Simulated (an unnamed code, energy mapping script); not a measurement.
# GdMg: exchange couplings from total energies

How strongly do the moments of GdMg couple under PBE+U (6 eV)? The plan is to run several orders and fit a Heisenberg model.

Program: the unnamed code. Level of theory: PBE with U = 6 eV on Gd f, ortho-atomic projectors; plane waves, U on orthogonalised atomic orbitals unless named otherwise, collinear spin, no spin–orbit coupling. Results are calculated unless marked as measured.

## Step 1: The starting structure

It takes space group Pm-3m (No. 221, cubic). Conventional cell: a = 3.824 Å, b = 3.824 Å, c = 3.824 Å, α = 90.00°, β = 90.00°, γ = 90.00°. Nearest to Gd lie 8 Mg at 3.31 Å. Nearest to Mg lie 8 Gd at 3.31 Å. Farther neighbours are not listed.

The U corrects the self-interaction that lets semilocal functionals spread d and f electrons too far. Its value here is typed, not computed.

## Step 2: Which atoms carry moments

One run in the crystal's own cell, under PBE with U = 5.4 eV on Gd f, ortho-atomic projectors, shows which elements keep a moment. Transition or f elements with 0.3 μB or more enter the spin model; moments induced on other atoms do not.

Input file input.yaml:

```yaml
crystal:
  lattice:
    - [3.824, 0.0, 0.0]
    - [0.0, 3.824, 0.0]
    - [0.0, 0.0, 3.824]
  atoms:
    - { symbol: Gd, position: [0.0, 0.0, 0.0], spin: 7.0 }
    - { symbol: Mg, position: [0.5, 0.5, 0.5] }
magnetization:
  spin_polarized: true
kpoints:
  mp_grid: { grid: [10, 10, 10] }
hamiltonian:
  xc: pbe
  hubbard:
    sites: [{ species: Gd, l: f, u_eff: 5.4 }]
    projectors: ortho-atomic
scf:
  occupations: { method: fermi_dirac, width: 0.1 }
output:
  eigenvalues: true
```

Started as:

```
$ dft run input.yaml --threads 4 --pin off --max-ram 8192MiB --backend cpu --events-out ev --progress --plain --runs-dir out
```

Numbers of over 12 decimals in the logs are rounded to 6 here.

Output:

```text
Engine: dft, aarch64-unknown-linux-gnu
Pseudopotentials: kind: paw
Pseudopotential: Gd, paw, valence charge 18, recommended cutoff 420 eV (normal), Gd.paw
Pseudopotential: Mg, paw, valence charge 10, recommended cutoff 420 eV (normal), Mg.paw
Functional definition: PBE
  parameter kappa = 0.804
  parameter beta = 0.066725
  exchange = pbe_x(kappa = kappa, mu = beta*pi^2/3)
  correlation = pbe_c(beta = beta)
Crystal: 2 atoms, lattice volume = 55.918 Å³
Basis set: ecut = 420 eV, 1045 PW (Γ)
Bands: 22, of which v1, the nominal top of the filled ones, is band 14 counted from 1 (13 counted from 0)
Symmetry: 48 space group operations
Space group: Pm-3m (ITA 221), of the structure as read, at distance tolerance 3.8e-5 Å
Magnetic group: BNS 221.92 (UNI 1594), of the structure as read, at distance tolerance 3.8e-5 Å
k-points: 56 of 1000
Non-local potential: Gd, projectors of the file, l = 0: 3, l = 1: 2, l = 2: 2, l = 3: 3
Non-local potential: Mg, projectors of the file, l = 0: 3, l = 1: 2, l = 2: 1
PAW form: soft (Blöchl's): semilocal exchange-correlation on the pseudo side does not see the compensation charge
PAW one-centre angular grid: Gd, 590 points (default); XC on 64 Gauss nodes
PAW one-centre angular grid: Mg, 110 points (default); XC on 64 Gauss nodes
Initial density: superposition of atomic densities (chi_scale 0.1, normalization cell)
Starting moments: Σ|m| = 7 μB on 1 of 2 sites
Initial wavefunctions: pseudopotential atomic-orbital guess
Functional: x = pbe(κ = 0.804, μ = 0.219515), c = pbe(β = 0.066725)
iter 1 solved again at ethr=2.06e-3 eV; its pass at ethr=3.10e-3 eV (dr2=5.77e-1 eV) is discarded
SCF iter   1: F=—  HF=-11255.129598 eV  |F-HF|=—  |Δ(HF+E_count)|=         —  Δρ=3.80e-2 (↑1.03e-2 ↓3.80e-2)  dr2=5.75e-1  dr2_m=2.63e-1  M=7.413 μB ∫|m|=7.413 μB  β_m=0.30  ethr=2.06e-3  ⟨swp⟩=1.0  Hψ=13625  notcnv=0
Mixer restart at iter 1: flushing history
preconditioner: auto → Kerker (q_TF=auto, 2.431 Å⁻¹)  [metal: Δε(μ)=0.011 eV  Ē_g=8.113 eV  σ=0.100 eV  W_gap=0.03  n_scr=18 (ndim 8)  ℏωp=17.2 eV  f_vac=0.000  D(μ)=2.57/eV (n_scr^D=26)]
spin=Collinear: Kerker preconditioning applied to the charge; magnetization (m = ρ↑ − ρ↓) channel mixes plain (no charge-response kernel on spin).
SCF iter   2: F=—  HF=-11255.465145 eV  |F-HF|=—  |Δ(HF+E_count)|=   3.36e-1  Δρ=3.19e-2 (↑9.87e-3 ↓3.19e-2)  dr2=3.89e-1  dr2_m=1.99e-1  M=7.496 μB ∫|m|=7.496 μB  β_m=0.39  ethr=2.06e-3  ⟨swp⟩=2.5  Hψ=3550  notcnv=0
SCF iter   3: F=—  HF=-11256.133487 eV  |F-HF|=—  |Δ(HF+E_count)|=   6.68e-1  Δρ=8.57e-3 (↑3.23e-3 ↓8.57e-3)  dr2=6.94e-2  dr2_m=7.43e-3  M=7.693 μB ∫|m|=7.693 μB  β_m=0.51  ethr=1.39e-3  ⟨swp⟩=2.9  Hψ=5167  notcnv=0
[...]
SCF iter   7: F=—  HF=-11256.140167 eV  |F-HF|=—  |Δ(HF+E_count)|=   3.26e-4  Δρ=1.53e-4 (↑1.11e-4 ↓1.53e-4)  dr2=3.84e-5  dr2_m=1.90e-6  M=7.786 μB ∫|m|=7.787 μB  β_m=0.95  ethr=3.48e-6  ⟨swp⟩=2.0  Hψ=4134  notcnv=0
SCF iter   8: F=—  HF=-11256.140165 eV  |F-HF|=—  |Δ(HF+E_count)|=   2.01e-6  Δρ=2.30e-5 (↑1.44e-5 ↓2.30e-5)  dr2=1.04e-6  dr2_m=5.06e-8  M=7.788 μB ∫|m|=7.789 μB  β_m=0.98  ethr=1.37e-7  ⟨swp⟩=2.0  Hψ=3787  notcnv=0
SCF iter   9: F=—  HF=-11256.140166 eV  |F-HF|=—  |Δ(HF+E_count)|=   1.13e-7  Δρ=1.83e-5 (↑7.26e-6 ↓1.83e-5)  dr2=1.85e-7  dr2_m=5.42e-8  M=7.788 μB ∫|m|=7.789 μB  β_m=0.97  ethr=3.72e-9  ⟨swp⟩=2.0  Hψ=4023  notcnv=0
SCF iter  10: F=—  HF=-11256.140166 eV  |F-HF|=—  |Δ(HF+E_count)|=   3.86e-7  Δρ=3.11e-6 (↑3.11e-6 ↓2.49e-6)  dr2=4.91e-9  dr2_m=2.95e-9  M=7.787 μB ∫|m|=7.789 μB  β_m=0.99  ethr=6.59e-10  ⟨swp⟩=2.0  Hψ=4063  notcnv=0
SCF iter  11: F=-11256.140166 eV  HF=-11256.140166 eV  |F-HF|=2.84e-10  |Δ(HF+E_count)|=   1.45e-8  Δρ=1.13e-6 (↑1.13e-6 ↓7.01e-7)  dr2=1.13e-9  dr2_m=2.62e-10  M=7.787 μB ∫|m|=7.789 μB  ethr=1.75e-11  ⟨swp⟩=1.1  Hψ=7095  notcnv=0
SCF 1 converged in 11 iterations: F = -11256.140166 eV  dr2 = 1.13e-9
[...]
the search or the solves at the SCF's close seem to have found levels that the self-consistency loop had missed (the run counts 1). By its estimate they hold under 1e-12 electrons; where the run keeps them, the occupations were computed again with them
SCF converged after 11 iterations
Magnetization: 7.7874 μB (17.8937 up, 10.1063 down)
Absolute magnetization: 7.7897 μB (∫|ρ↑−ρ↓|, with the PAW one-centre terms)
Spin contamination: 0.0147 ħ² per cell (⟨S²⟩ above its minimum at these occupations)
Per-site moments (μB) at R_I (Å): [(7.349939, 1.366068), (0.045130, 1.366068)]
Free energy (F): -11256.140166 eV
Harris-Foulkes:  -11256.140166 eV  (|F-HF|=2.84e-10)
Internal energy: -11256.087913 eV  (E = F + TS)
E sigma→0 (E₀):  -11256.114040 eV
Entropy (-TS):   -0.052253 eV (-26.126 meV/atom)
Fermi energy:    9.491655 eV
--- Per-component energies (eV) ---
  E_band       = -423.393821
  E_kinetic    = 479.428536
  E_local      = -3765.630099  (includes V_loc(G=0)·N_el)
  E_nonlocal   = 380.087324
  E_hartree    = 1460.362601
  E_xc         = -262.460873
  E_vxc        = -290.519177  (∫ρ·V_xc dr)
  E_hubbard    = 0.041807  (on-site DFT+U / exact-exchange correction)
  E_vhub       = -18.822896  (the Hubbard potential's part of the band-sum identity)
  E_paw        = -6739.325327  (= ΣΔE_a)
  E_vpaw       = -128.664202  (= ΣTr[D̂ρ^β])
  E_aug_tail   = -0.000001  (compensation charges beyond the density's cutoff)
  E_ewald      = -2808.591882
  E_smearing   = -0.052253  (= −TS)
  E_closure    = -0.000000  (closes the sum)
  Σ components = -11256.140166   (vs F -11256.140166, Δ=0.00e0)
--- Band table (eV; the first three rows and the last of 112) ---
  k-point 0 ↑: bands = [... 10 lower, 1.3210, 1.3323, 1.3323, 1.3323, 1.3486, 3.6335, 8.6248, 8.6248, ... 4 higher]
  k-point 1 ↑: bands = [... 10 lower, 1.3226, 1.3275, 1.3341, 1.3341, 1.3477, 3.7659, 8.6467, 8.6823, ... 4 higher]
  k-point 2 ↑: bands = [... 10 lower, 1.3250, 1.3250, 1.3404, 1.3404, 1.3454, 4.1492, 8.5823, 8.8421, ... 4 higher]
  k-point 55 ↓: bands = [... 10 lower, 8.3792, 10.8176, 12.0382, 12.0382, 12.0382, 12.1046, 12.1046, 12.1046, ... 4 higher]
Occupation matrices written to <dir>
```

Wall time 3.7 s (4 threads of Arm Neoverse V1, shared host); peak memory 0.48 GiB.

Spin moment in the sphere by atom:

| atom | spin moment in the sphere (μB) |
| --- | --- |
| Gd1 | 7.35 |
| Mg2 | 0.05 |

The run ends ferromagnetic; Gd carries the moments.

## Step 3: One set of occupation matrices for all orders

A corrected shell can settle in several orbital fillings. One parallel run, with an occupation width a fifth wider than the orders use, therefore is to supply the occupation matrices. All orders start from them.

input.yaml, the sections that differ from step 2:

```yaml
hamiltonian:
  xc: pbe
  hubbard:
    sites: [{ species: Gd, l: f, u_eff: 6.0 }]
    projectors: ortho-atomic
scf:
  occupations: { method: fermi_dirac, width: 0.12 }
# crystal, magnetization, kpoints, output: as in step 2
```

Output:

```text
[...]
Crystal: 2 atoms, lattice volume = 55.918 Å³
Basis set: ecut = 420 eV, 1045 PW (Γ)
Bands: 22, of which v1, the nominal top of the filled ones, is band 14 counted from 1 (13 counted from 0)
Symmetry: 48 space group operations
[...]
k-points: 56 of 1000
[...]
Starting moments: Σ|m| = 7 μB on 1 of 2 sites
[...]
SCF iter  11: F=-11256.147452 eV  HF=-11256.147452 eV  |F-HF|=2.51e-10  |Δ(HF+E_count)|=   1.27e-8  Δρ=1.01e-6 (↑1.01e-6 ↓6.32e-7)  dr2=8.86e-10  dr2_m=2.16e-10  M=7.767 μB ∫|m|=7.769 μB  ethr=1.44e-11  ⟨swp⟩=1.4  Hψ=7426  notcnv=0
SCF 1 converged in 11 iterations: F = -11256.147452 eV  dr2 = 8.86e-10
[...]
SCF converged after 11 iterations
Magnetization: 7.7674 μB (17.8837 up, 10.1163 down)
Absolute magnetization: 7.7699 μB (∫|ρ↑−ρ↓|, with the PAW one-centre terms)
[...]
Per-site moments (μB) at R_I (Å): [(7.343616, 1.366068), (0.042497, 1.366068)]
Free energy (F): -11256.147452 eV
[...]
Internal energy: -11256.069572 eV  (E = F + TS)
E sigma→0 (E₀):  -11256.108512 eV
Entropy (-TS):   -0.077881 eV (-38.940 meV/atom)
Fermi energy:    9.494614 eV
[...]
--- Band table (eV; the first three rows and the last of 112) ---
  k-point 0 ↑: bands = [... 10 lower, 1.0112, 1.0227, 1.0227, 1.0227, 1.0384, 3.6380, 8.6310, 8.6310, ... 4 higher]
  k-point 1 ↑: bands = [... 10 lower, 1.0127, 1.0180, 1.0246, 1.0246, 1.0375, 3.7703, 8.6528, 8.6884, ... 4 higher]
  k-point 2 ↑: bands = [... 10 lower, 1.0152, 1.0152, 1.0308, 1.0308, 1.0352, 4.1536, 8.5880, 8.8482, ... 4 higher]
  k-point 55 ↓: bands = [... 10 lower, 8.3751, 10.8959, 12.3209, 12.3209, 12.3209, 12.3944, 12.3944, 12.3944, ... 4 higher]
Occupation matrices written to <dir>
```

Elapsed: 3.7 s, on 4 threads; peak memory 0.47 GiB; 13 s of CPU time.

Read from the output:

```yaml
final_state: ferromagnetic
electrons_in_the_corrected_shells: 7.001 e
largest_moment: 7.344 μB
```

## Step 4: Parallel start in cell A (4 atoms)

Each cell gets its own parallel run on the same mesh, so that most of the mesh error cancels in the differences.

Input file input.yaml:

```yaml
crystal:
  lattice:
    - [-3.824, 0.0, -3.824]
    - [0.0, -3.824, -3.824]
    - [-3.824, -3.824, 0.0]
  atoms:
    - { symbol: Gd, position: [0.5, 0.5, 0.5], spin: 7.0 }
    - { symbol: Gd, position: [0.0, 0.0, 0.0], spin: 7.0 }
    - { symbol: Mg, position: [0.25, 0.25, 0.25] }
    - { symbol: Mg, position: [0.75, 0.75, 0.75] }
magnetization:
  spin_polarized: true
kpoints:
  mp_grid: { grid: [9, 9, 9] }
hamiltonian:
  xc: pbe
  hubbard:
    sites:
      - { species: Gd, l: f, u_eff: 6.0 }
      - { site: 0, l: f, u_eff: 6.0, starting_ns: [{ spin: up, occupation_matrix: gd1_major }, { spin: down, occupation_matrix: gd1_minor }] }
      - { site: 1, l: f, u_eff: 6.0, starting_ns: [{ spin: up, occupation_matrix: gd1_major }, { spin: down, occupation_matrix: gd1_minor }] }
    projectors: ortho-atomic
    occupation_matrices:
      gd1_major:
        matrix:
          - [0.999, 0.0, 0.0, 0.0, 0.0, 0.0, 0.0]
          - [0.0, 0.999, 0.0, 0.0, 0.0, 0.0, 0.0]
          - [0.0, 0.0, 0.999, 0.0, 0.0, 0.0, 0.0]
          - [0.0, 0.0, 0.0, 0.999, 0.0, 0.0, 0.0]
          - [0.0, 0.0, 0.0, 0.0, 0.999, 0.0, 0.0]
          - [0.0, 0.0, 0.0, 0.0, 0.0, 0.999, 0.0]
          - [0.0, 0.0, 0.0, 0.0, 0.0, 0.0, 0.999]
      gd1_minor:
        matrix:
          - [0.001, 0.0, 0.0, 0.0, 0.0, 0.0, 0.0]
          - [0.0, 0.001, 0.0, 0.0, 0.0, 0.0, 0.0]
          - [0.0, 0.0, 0.001, 0.0, 0.0, 0.0, 0.0]
          - [0.0, 0.0, 0.0, 0.002, 0.0, 0.0, 0.0]
          - [0.0, 0.0, 0.0, 0.0, 0.001, 0.0, 0.0]
          - [0.0, 0.0, 0.0, 0.0, 0.0, 0.001, 0.0]
          - [0.0, 0.0, 0.0, 0.0, 0.0, 0.0, 0.001]
scf:
  occupations: { method: fermi_dirac, width: 0.1 }
output:
  eigenvalues: true
  write_density: true
  write_potential: true
  elf: true
  volumetric_format: npy
```

Output:

```text
Warning: crystal.symmetry: narrowed to the stabiliser of the occupation matrices — unitary ops 96 → 32; lowered by the specified shells (site 0, l: f), (site 1, l: f); largest admitted image defect 1.3e-15, smallest excluded 1.0e-3 — at a rounding scale rather than a splitting's, so precision (not physics) most likely lowered the group: (i) a fixed point transcribed at too few decimals — re-emit the block at full precision (to 7 decimals or more, rounded to nearest) from a symmetrised source (a converged report's `n_mat` / `n_mat_spinor`) (of a frozen-density pass: in the run whose state it reads); [rest of the remark cut]
[...]
Crystal: 4 atoms, lattice volume = 111.837 Å³
Basis set: ecut = 420 eV, 2133 PW (Γ)
Bands: 42, of which v1, the nominal top of the filled ones, is band 28 counted from 1 (27 counted from 0)
Symmetry: 32 space group operations
k-points: 75 of 729
[...]
Starting moments: Σ|m| = 14 μB on 2 of 4 sites
[...]
SCF iter   1: F=—  HF=-22512.736942 eV  |F-HF|=—  |Δ(HF+E_count)|=         —  Δρ=5.01e-2 (↑1.19e-2 ↓5.01e-2)  dr2=2.09e0  dr2_m=8.63e-1  M=14.794 μB ∫|m|=14.794 μB  β_m=1.00  ethr=3.10e-3  ⟨swp⟩=6.1  Hψ=24956  notcnv=0
[...]
SCF iter   6: F=—  HF=-22512.260447 eV  |F-HF|=—  |Δ(HF+E_count)|=   5.38e-4  Δρ=6.01e-4 (↑6.01e-4 ↓2.75e-4)  dr2=6.40e-4  dr2_m=4.91e-5  M=15.578 μB ∫|m|=15.581 μB  β_m=0.30  ethr=1.41e-5  ⟨swp⟩=2.1  Hψ=11623  notcnv=0  defer=120
[...]
spin-set hold released at iteration 6 (site moments contracting): the magnetisation degrees of freedom join the quasi-Newton model from the next iteration; the mixer history was flushed
SCF iter   7: F=—  HF=-22512.264830 eV  |F-HF|=—  |Δ(HF+E_count)|=   4.38e-3  Δρ=5.18e-4 (↑5.18e-4 ↓2.26e-4)  dr2=6.06e-4  dr2_m=3.16e-5  M=15.578 μB ∫|m|=15.581 μB  β_m=0.65  ethr=1.14e-6  ⟨swp⟩=2.0  Hψ=10483  notcnv=0  defer=120
[...]
SCF iter  12: F=-22512.270183 eV  HF=-22512.270183 eV  |F-HF|=1.93e-8  |Δ(HF+E_count)|=   9.59e-9  Δρ=2.45e-6 (↑2.14e-6 ↓2.45e-6)  dr2=4.08e-8  dr2_m=4.61e-10  M=15.575 μB ∫|m|=15.578 μB  ethr=1.79e-10  ⟨swp⟩=7.1  Hψ=18355  notcnv=0
SCF 1 converged in 12 iterations: F = -22512.270183 eV  dr2 = 4.08e-8
[...]
SCF converged after 12 iterations
Magnetization: 15.5750 μB (35.7875 up, 20.2125 down)
Absolute magnetization: 15.5795 μB (∫|ρ↑−ρ↓|, with the PAW one-centre terms)
[...]
Per-site moments (μB) at R_I (Å): [(7.350258, 1.366068), (7.350258, 1.366068), (0.045652, 1.366068), (0.045652, 1.366068)]
Free energy (F): -22512.270183 eV
[...]
Internal energy: -22512.164260 eV  (E = F + TS)
E sigma→0 (E₀):  -22512.217222 eV
Entropy (-TS):   -0.105924 eV (-26.481 meV/atom)
Fermi energy:    9.493449 eV
[...]
--- Specified on-site occupations, and those of the state reported ---
  electrons in the specified blocks: 14.0020 specified, 14.0020 found
  site 0 (l=f) ↓: largest change of an orbital's occupation 0.0007; electrons 0.0080 specified, 0.0075 found; spectral distance 0.0014
[...]
site 0 (l=f) ↑: largest change of an orbital's occupation 0.0001; electrons 6.9930 specified, 6.9935 found; spectral distance 0.0002
[...]
--- Band table (eV; the first three rows and the last of 150) ---
  k-point 0 ↑: bands = [... 24 lower, 1.0216, 1.0216, 1.0375, 1.0413, 1.0413, 1.0413, 3.6335, 7.8428, ... 10 higher]
  k-point 1 ↑: bands = [... 24 lower, 1.0213, 1.0213, 1.0367, 1.0394, 1.0394, 1.0404, 3.7563, 7.6900, ... 10 higher]
  k-point 2 ↑: bands = [... 24 lower, 1.0204, 1.0204, 1.0342, 1.0343, 1.0343, 1.0378, 4.1157, 7.3253, ... 10 higher]
  k-point 74 ↓: bands = [... 24 lower, 11.4520, 12.0648, 12.1259, 12.2259, 12.2887, 12.2926, 12.2952, 12.2958, ... 10 higher]
Occupation matrices written to <dir>
```

Wall time 16 s (4 threads); peak memory 0.86 GiB; 60 s of CPU time.

Spin moment in the sphere by atom:

| atom | spin moment in the sphere (μB) |
| --- | --- |
| Gd1 | 7.35 |
| Gd2 | 7.35 |
| Mg3 | 0.05 |
| Mg4 | 0.05 |

The run ends ferromagnetic.

Spin density in the ac plane at fractional y = 0.000, with atoms of Gd within 0.2 Å of it.

Values in e/Å³, 15 rows by 15 columns, each cell a mean:
```
11  7  1  0  0  0  0  0  0  0  0  0  0  1  5
 3  3  1  0  0  0  0  0  0  0  0  0  0  0  1
 0  0  0  0  0  0  0  0  0  0  0  0  0  0  0
 0  0  0  0  0  0  0  0  0  0  0  0  0  0  0
 0  0  0  0  0  0  0  0  0  0  0  0  0  0  0
 0  0  0  0  0  0  0  0  0  0  0  0  0  0  0
 0  0  0  0  0  0  0  0  0  0  0  0  0  0  0
 0  0  0  0  0  0  0  0  0  0  0  0  0  0  0
 0  0  0  0  0  0  0  0  0  0  0  0  0  0  0
 0  0  0  0  0  0  0  0  0  0  0  0  0  0  0
 0  0  0  0  0  0  0  0  0  0  0  0  0  0  0
 0  0  0  0  0  0  0  0  0  0  0  0  0  0  0
 1  0  0  0  0  0  0  0  0  0  0  0  0  1  1
 5  1  0  0  0  0  0  0  0  0  0  0  0  3  7
13  5  1  0  0  0  0  0  0  0  0  0  0  3 11
```
Columns run along a (5.4 Å), rows up along c (5.4 Å). Atoms in or near the plane, at fractional coordinates: Gd at (0.00, 0.00).

ELF in the ac plane at fractional y = 0.000, with atoms of Gd within 0.2 Å of it. It is the smooth field of the valence electrons, not physical close to the nuclei.

Ten even steps from '0' (0.13) to '9' (0.83), each cell a mean:
```
589402688740289
999501577752038
676300455554202
011001453124420
100013563002554
542235775201577
876556787533578
886446788765578
776312577754456
466300266531012
025420145310000
101443345200354
730156666201699
983026787401798
297104788510695
```
Columns run along a (5.4 Å), rows up along c (5.4 Å). Atoms in or near the plane, at fractional coordinates: Gd at (0.00, 0.00).

(Continued in part 2 of 3.)

[Logs and program files are shortened in this print: banners, set-up blocks, solver, clock and traceback lines can be left out without a mark of their own.]

[Logs are printed without paths, hosts, clocks, repeated set-up lines and the standing remarks that a program may print on its own settings, such as how far it seeks lower states.]

[Hosts, paths, dates, database ids (printed as entryN), source tags and the programs' standing remarks are cut or masked in the printed files.]

[Where a cell is said to come from a database of computed structures, the database is the Materials Project.]
